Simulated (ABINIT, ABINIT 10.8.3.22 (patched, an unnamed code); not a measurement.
## Diamond (Fd-3m, 2 atoms a cell): G0W0 with ABINIT, start to end

How does a plane-wave GW calculation on Diamond (Fd-3m, 2 atoms a cell) run from the first input to the gap?

Main program and level: ABINIT 10.8.3.22 (patched build); LDA and many-body steps on it, plane waves.

**What was measured.**

- Gap 5.5 eV: band gap, experimental literature value; bulk crystal (quoted in “Fermi level pinning by defects can explain the large reported carbon 1s binding energy variations in diamond”, 2019, arxiv:1902.02958).

- Gap 5.47 eV: experimental band gap used as input; bulk crystal (quoted in “Enhanced Electron Emission Performance and Air‐Surface Stability in ScO‐Terminated Diamond for Thermionic Energy Converters”, 2024, pmc:11600692).

Report form: the programs' logs are mostly left out.

### 1. The starting structure

Symmetry: Fd-3m, No. 227, cubic system. Conventional cell: a = 3.567 Å, b = 3.567 Å, c = 3.567 Å, α = 90.00°, β = 90.00°, γ = 90.00°. Nearest to C lie 4 C at 1.54 Å.

The cell and positions come from the Crystallography Open Database and are kept as given unless a step says otherwise.

### 2. Ground state

This step: ABINIT 10.8.3.22 (patched build); DFT, LDA, plane waves, norm-conserving pseudopotentials.

The ground-state density comes first.

Input file run.abi:

```
acell 3*1.0 Angstrom
rprim 
  -0.000000000000 1.783370000000 1.783370000000
  1.783370000000 -0.000000000000 1.783370000000
  1.783370000000 1.783370000000 0.000000000000
ntypat 1
znucl 6
natom 2
typat 1 1
xred 
  -0.000000000000 0.000000000000 0.000000000000
  0.250000000000 0.250000000000 0.250000000000
pp_dirpath "pseudos"
pseudos "C.upf"
ecut 37
ngkpt 10 10 10
nshiftk 1
shiftk 0 0 0
kptopt 1
chksymbreak 0
nband 9
occopt 1
tolvrs 1e-10
nstep 60
prtwf 0
optforces 0
optstress 0
indata_prefix "in"
outdata_prefix "out"
tmpdata_prefix "tmp"
```

Command:

```
$ abinit run.abi > log
```

Elapsed: 7.5 s, on 1 MPI rank of Arm Neoverse V1, shared host; peak memory 0.06 GiB.

Numbers from this step:

| Quantity | Value |
| --- | --- |
| total energy | -328.2734 eV |
| gap | 4.179 eV |
| k of the valence top | 0, 0, 0 |
| k of the conduction bottom | 0.4, 0.4, 0 |
| least direct gap | 5.561 eV |

The gap is indirect, with the least direct gap 1.38 eV higher.

### 3. Bands along the symmetry lines

Levels along a band path, at the cheap level, show where the edges lie and whether the meshes to come will hold them.

Input file run.abi:

```
acell 3*1.0 Angstrom
rprim 
  -0.000000000000 1.783370000000 1.783370000000
  1.783370000000 -0.000000000000 1.783370000000
  1.783370000000 1.783370000000 0.000000000000
ntypat 1
znucl 6
natom 2
typat 1 1
xred 
  -0.000000000000 0.000000000000 0.000000000000
  0.250000000000 0.250000000000 0.250000000000
pp_dirpath "pseudos"
pseudos "C.upf"
ecut 37
iscf -2
irdden 1
kptopt 0
nkpt 50
kpt 
  0.00000000 0.00000000 0.00000000
  0.06250000 0.00000000 0.06250000
  0.12500000 0.00000000 0.12500000
  0.18750000 0.00000000 0.18750000
  0.25000000 0.00000000 0.25000000
  0.31250000 0.00000000 0.31250000
  0.37500000 0.00000000 0.37500000
  0.43750000 0.00000000 0.43750000
  0.50000000 0.00000000 0.50000000
  0.51562500 0.03125000 0.51562500
  0.53125000 0.06250000 0.53125000
  0.54687500 0.09375000 0.54687500
  0.56250000 0.12500000 0.56250000
  0.57812500 0.15625000 0.57812500
  0.59375000 0.18750000 0.59375000
  0.60937500 0.21875000 0.60937500
  0.62500000 0.25000000 0.62500000
  0.37500000 0.37500000 0.75000000
  0.32812500 0.32812500 0.65625000
  0.28125000 0.28125000 0.56250000
  0.23437500 0.23437500 0.46875000
  0.18750000 0.18750000 0.37500000
  0.14062500 0.14062500 0.28125000
  0.09375000 0.09375000 0.18750000
  0.04687500 0.04687500 0.09375000
  0.00000000 0.00000000 0.00000000
  0.06250000 0.06250000 0.06250000
  0.12500000 0.12500000 0.12500000
  0.18750000 0.18750000 0.18750000
  0.25000000 0.25000000 0.25000000
  0.31250000 0.31250000 0.31250000
  0.37500000 0.37500000 0.37500000
  0.43750000 0.43750000 0.43750000
  0.50000000 0.50000000 0.50000000
  0.50000000 0.46875000 0.53125000
  0.50000000 0.43750000 0.56250000
  0.50000000 0.40625000 0.59375000
  0.50000000 0.37500000 0.62500000
  0.50000000 0.34375000 0.65625000
  0.50000000 0.31250000 0.68750000
  0.50000000 0.28125000 0.71875000
  0.50000000 0.25000000 0.75000000
  0.50000000 0.21875000 0.71875000
  0.50000000 0.18750000 0.68750000
  0.50000000 0.15625000 0.65625000
  0.50000000 0.12500000 0.62500000
  0.50000000 0.09375000 0.59375000
  0.50000000 0.06250000 0.56250000
  0.50000000 0.03125000 0.53125000
  0.50000000 0.00000000 0.50000000
istwfk *1
nband 11
nbdbuf 2
tolwfr 1e-08
nstep 40
prtwf 0
prtvol 0
indata_prefix "in"
outdata_prefix "out"
tmpdata_prefix "tmp"
```

Command:

```
$ abinit run.abi > log
```

Run time: 5.4 s. Hardware: 1 MPI rank; peak memory 0.06 GiB.

Numbers from this step:

- gap: 4.142 eV
- k of the valence top: 0, 0, 0
- k of the conduction bottom: 0.375, 0, 0.375
- least direct gap: 5.561 eV

The gap is 4.142 eV, −0.036 eV from the run before at this level.

Electronic bands along the path, in eV, zero at the top of the highest filled band; v1 is the highest filled band, c1 the lowest empty one:

```csv
point,v4,v3,v2,v1,c1,c2,c3,c4
Γ,-21.35,0.00,0.00,0.00,5.56,5.56,5.56,13.52
halfway,-19.07,-4.41,-4.13,-4.13,4.44,10.24,11.51,11.51
X,-12.64,-12.64,-6.32,-6.32,4.76,4.76,16.62,16.62
halfway,-12.54,-12.38,-7.60,-6.08,4.99,6.65,15.95,16.29
U,-12.79,-11.61,-9.38,-5.38,5.67,10.70,14.24,15.52
jump to K,-12.79,-11.61,-9.38,-5.38,5.67,10.70,14.24,15.52
halfway,-18.79,-6.44,-5.57,-1.75,8.11,8.65,10.02,13.63
Γ,-21.35,0.00,0.00,0.00,5.56,5.56,5.56,13.52
halfway,-19.63,-6.55,-1.75,-1.75,7.75,7.75,8.22,14.56
L,-15.51,-13.39,-2.81,-2.81,8.43,8.43,9.04,15.40
halfway,-14.50,-12.36,-6.28,-4.71,8.22,9.49,13.04,14.72
W,-11.80,-11.80,-8.38,-8.38,10.50,10.50,12.35,12.35
halfway,-12.28,-12.28,-7.34,-7.34,6.85,6.85,15.43,15.43
X,-12.64,-12.64,-6.32,-6.32,4.76,4.76,16.62,16.62
```

### 4. Empty states on the mesh, 6×6×6 mesh, 29 bands

The sums over transitions need many empty states on a uniform mesh; this step solves for them.

Input file run.abi:

```
acell 3*1.0 Angstrom
rprim 
  -0.000000000000 1.783370000000 1.783370000000
  1.783370000000 -0.000000000000 1.783370000000
  1.783370000000 1.783370000000 0.000000000000
ntypat 1
znucl 6
natom 2
typat 1 1
xred 
  -0.000000000000 0.000000000000 0.000000000000
  0.250000000000 0.250000000000 0.250000000000
pp_dirpath "pseudos"
pseudos "C.upf"
ecut 37
ngkpt 6 6 6
nshiftk 1
shiftk 0 0 0
kptopt 1
chksymbreak 0
iscf -2
irdden 1
istwfk *1
nband 29
nbdbuf 4
tolwfr 1e-09
nstep 60
prtvol 0
indata_prefix "in"
outdata_prefix "out"
tmpdata_prefix "tmp"
```

Command:

```
$ abinit run.abi > log
```

Run time: 5.5 s. Hardware: 1 MPI rank; peak memory 0.06 GiB.

Numbers from this step:

```yaml
gap: 4.162 eV
k_of_the_valence_top: 0, 0, 0
k_of_the_conduction_bottom: 0.3333, 0.3333, 0
least_direct_gap: 5.561 eV
k_points_computed: 16
lowest_point_of_the_top_converged_band_above_the_valence_top: 67.3667 eV
```

On this mesh the gap is 4.162 eV.

### 5. Screening, 6×6×6 mesh, 25 bands, screening to 119.7 eV

The RPA dielectric matrix is built and inverted for each q.

This step: RPA screening on LDA, plane waves, norm-conserving pseudopotentials.

Changes to run.abi since step 4:

```diff
@@ -20,10 +20,11 @@
 chksymbreak 0
-iscf -2
-irdden 1
 istwfk *1
-nband 29
-nbdbuf 4
-tolwfr 1e-09
-nstep 60
-prtvol 0
+occopt 1
+irdwfk 1
+optdriver 3
+nband 25
+ecuteps 4.4
+inclvkb 2
+awtr 1
+symchi 1
 indata_prefix "in"
```

Command:

```
$ abinit run.abi > log
```

Elapsed: 11 s, on 1 MPI rank; peak memory 0.11 GiB.

This step gave:

| Item | Value |
| --- | --- |
| ε∞ with local fields, on this mesh, along the program's q direction | 5.973 |
| the same without local fields | 6.221 |
| plasma frequency | 31.18 eV |
| plane waves in the screening matrix | 27 |

Local fields lower ε∞ by 4 %. On a Γ-centred mesh this coarse the value itself is usually too large, while a short band sum pulls it down.

### 6. Self-energy, 6×6×6 mesh, 25 bands, screening to 119.7 eV

The self-energy is evaluated for the states that the input lists, and the levels follow from it, in one-shot runs by the linearised quasiparticle equation.

This step: G0W0 on LDA, plane waves, norm-conserving pseudopotentials.

Changes to run.abi since step 5:

```diff
@@ -23,8 +23,17 @@
 irdwfk 1
-optdriver 3
+optdriver 4
 nband 25
+gwcalctyp 0
+ecutsigx 37
+symsigma 1
+nkptgw 2
+kptgw 
+  0.0000000000 0.0000000000 0.0000000000
+  0.3333333333 0.3333333333 0.0000000000
+bdgw 
+  2 7
+  3 6
 ecuteps 4.4
-inclvkb 2
-awtr 1
-symchi 1
+irdscr 1
+ppmodel 1
 indata_prefix "in"
```

Command:

```
$ abinit run.abi > log
```

Run time: 2.3 s. Hardware: 1 MPI rank; peak memory 0.13 GiB.

Numbers from this step:

```
G0W0 gap on the points computed              : 5.388 eV
starting gap on the mesh                     : 4.162 eV
k of the valence top                         : 0, 0, 0
k of the conduction bottom                   : 0.3333, 0.3333, 0
Z at the valence top                         : 0.835
Z at the conduction bottom                   : 0.844
least direct G0W0 gap on the computed points : 7.195 eV
```

The gap on the mesh goes from 4.16 eV to 5.39 eV, a correction of +1.23 eV.

Limits: finite bands, cutoff and mesh; coarse k mesh. v1 is the top filled band, c1 the lowest empty one. Levels before and after the correction, in eV, zero at the valence-band top of each column:

```csv
,conduction bottom,valence top
Kohn-Sham,4.16,0.00
G0W0,5.39,0.00
```

```csv
,level,energy (eV)
Kohn-Sham,Γ v3-v1,0.000
Kohn-Sham,Γ c1-c3,5.561
Kohn-Sham,(0.333 0.333 0) v2-v1,-5.326
Kohn-Sham,(0.333 0.333 0) c1,4.162
Kohn-Sham,(0.333 0.333 0) c2,7.721
G0W0,Γ v3-v1,0.000
G0W0,Γ c1-c3,7.195
G0W0,(0.333 0.333 0) v2-v1,-5.743
G0W0,(0.333 0.333 0) c1,5.388
G0W0,(0.333 0.333 0) c2,9.001
```

### 7. Where the time went

Times are wall times on 1 MPI rank of Arm Neoverse V1, shared host, good to a factor of about two.

```csv
step,time,share,memory (GiB)
ground state,7.5 s,24 %,0.06
bands along the symmetry lines,5.4 s,17 %,0.06
empty states on the mesh,5.5 s,17 %,0.06
screening,11 s,34 %,0.11
self-energy,2.3 s,7 %,0.13
```

### 8. Summary of results

* LDA gap: 4.14 eV, indirect
* G0W0 gap on the mesh: 5.39 eV
* GW settings: 6×6×6 mesh, 25 bands, screening to 119.7 eV, Godby-Needs plasmon pole
* known limits: not at the basis limit; coarse k mesh

**Reading.** G0W0 moves the gap on the mesh from 4.16 eV to 5.39 eV (+1.23 eV), with Z of 0.83 and 0.84 at the edges. Local fields lower the RPA ε∞ on this mesh from 6.22 to 5.97; a Γ-centred mesh this coarse tends to raise both, most where the direct gap is narrow, while a short band sum lowers them. Only 2 of the mesh's irreducible points were corrected, so a valley elsewhere could overtake. Against experiment, by G0W0@LDA: the gap of 5.37 eV lies −0.13 eV from the measured 5.5 eV (kind not stated, quoted 2019); the gap of 5.37 eV lies −0.10 eV from the measured 5.47 eV (kind not stated, quoted 2024). The calculation has static nuclei and no excitons; a measured gap holds zero-point and thermal motion, which mostly lowers it. Bands and cutoff are finite, so the gap is not at the basis limit. The miss can reach some tenths of an eV and take either sign; the mesh is an error of its own. In the G0W0 run levels were corrected at 2 k points alone, so a gap called «on the mesh» is the least over those, and an edge elsewhere would be missed. The 6×6×6 mesh is coarse for this cell, which bears on the long-range parts of exchange and screening.

[Paths, hosts, dates, memory and timing lines, banners, echoed tables and standing remarks are left out of the program output.]

[Logs are printed without paths, hosts, clocks, repeated set-up lines and the standing remarks that a program may print on its own settings, such as how far it seeks lower states.]

[Runs of the session that timed out or met a known fault of the program may be left out.]

[Hosts, paths, dates, database ids (printed as entryN), source tags and the programs' standing remarks are cut or masked in the printed files.]

[G0W0 gaps are taken among the corrected bands and points alone; a level outside them can change the order at an edge.]

[Where the unnamed code stands beside ABINIT at settings called matched, ABINIT's density can come from a denser mesh and the files from another edition; pairs whose starting gaps differed by over 0.03 eV were left out, so agreement reads better than it is.]
